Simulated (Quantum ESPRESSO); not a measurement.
```xyz
5
Lattice="4.397 0.000 0.000 0.000 4.397 0.000 0.000 0.000 4.397" Properties=species:S:1:pos:R:3 pbc="T T T" subject="RbCaH3 (Pm-3m): modes at Γ and the response to a field" method="DFT LDA, scalar-relativistic, plane waves, PseudoDojo norm-conserving pseudopotentials" program="Quantum ESPRESSO 7.5" settings_of_one_run="cutoff 81 Ry, 6×6×6 k-mesh, fixed occupations, response threshold 1.00e-18, field response on, q point (0, 0, 0)" notes="These are harmonic frequencies at zero temperature: anharmonic shifts and linewidths and thermal expansion are left out." space_group_after_relaxation="Pm-3m" volume_per_atom="17.0 Å³" gap_on_the_k_mesh="2.83 eV" highest_optical_zone_centre_mode_no_lo_to_term="1207 cm⁻¹" lowest_optical_zone_centre_mode="108.3 cm⁻¹" highest_mode_moved_by_the_lo_to_term="1292 cm⁻¹" mean_high_frequency_dielectric_constant="3.46" largest_born_charge_in_size_third_of_the_trace="1.74 e" mean_static_dielectric_constant="11.9" imaginary_optical_modes_at_the_zone_centre_no_q_mesh_in_this_session="none"
Rb    0.000    0.000    0.000
Ca    2.198    2.198    2.198
H     0.000    2.198    2.198
H     2.198    0.000    2.198
H     2.198    2.198    0.000
```

Wall times in the study that this comes from, which may hold more runs than are used here (LDA, RbCaH3, 5 atoms), on shared hosts:

| program | run | k-mesh | cutoff | hardware | runs | wall time |
| --- | --- | --- | --- | --- | --- | --- |
| Quantum ESPRESSO's pw.x | SCF | 4×4×4 | 81 Ry | 4 MPI ranks of Intel Xeon at 2.70GHz | 1 | 6.1 s |
| Quantum ESPRESSO's pw.x | cell relaxation | 6×6×6 | 97 Ry | 4 MPI ranks of Intel Xeon at 2.70GHz | 1 | 1.7 min |
| Quantum ESPRESSO's pw.x | SCF | 6×6×6 | 81 Ry | 4 MPI ranks of Intel Xeon at 2.70GHz | 1 | 17 s |
| Quantum ESPRESSO's ph.x | phonons by linear response | 6×6×6 | 81 Ry | 4 MPI ranks of Intel Xeon at 2.70GHz | 1 | 8.9 min |
| Quantum ESPRESSO's dynmat.x | zone-centre modes, IR and Raman | 6×6×6 | 81 Ry | 1 thread of Intel Xeon at 2.70GHz | 3 | 0.74 to 0.8 s each |
| Quantum ESPRESSO's dynmat.x | zone-centre modes, IR and Raman (altered settings) | 6×6×6 | 81 Ry | 1 thread of Intel Xeon at 2.70GHz | 1 | 0.71 s |

Each time is that of one step. Some steps read the files of earlier runs, which need not all be listed here.

[Host names and launcher messages were left out of these logs when they were recorded.]

[Logs are printed without paths, hosts, clocks, repeated set-up lines and the standing remarks that a program may print on its own settings, such as how far it seeks lower states.]

[Hosts, paths, dates, database ids (printed as entryN), source tags and the programs' standing remarks are cut or masked in the printed files.]
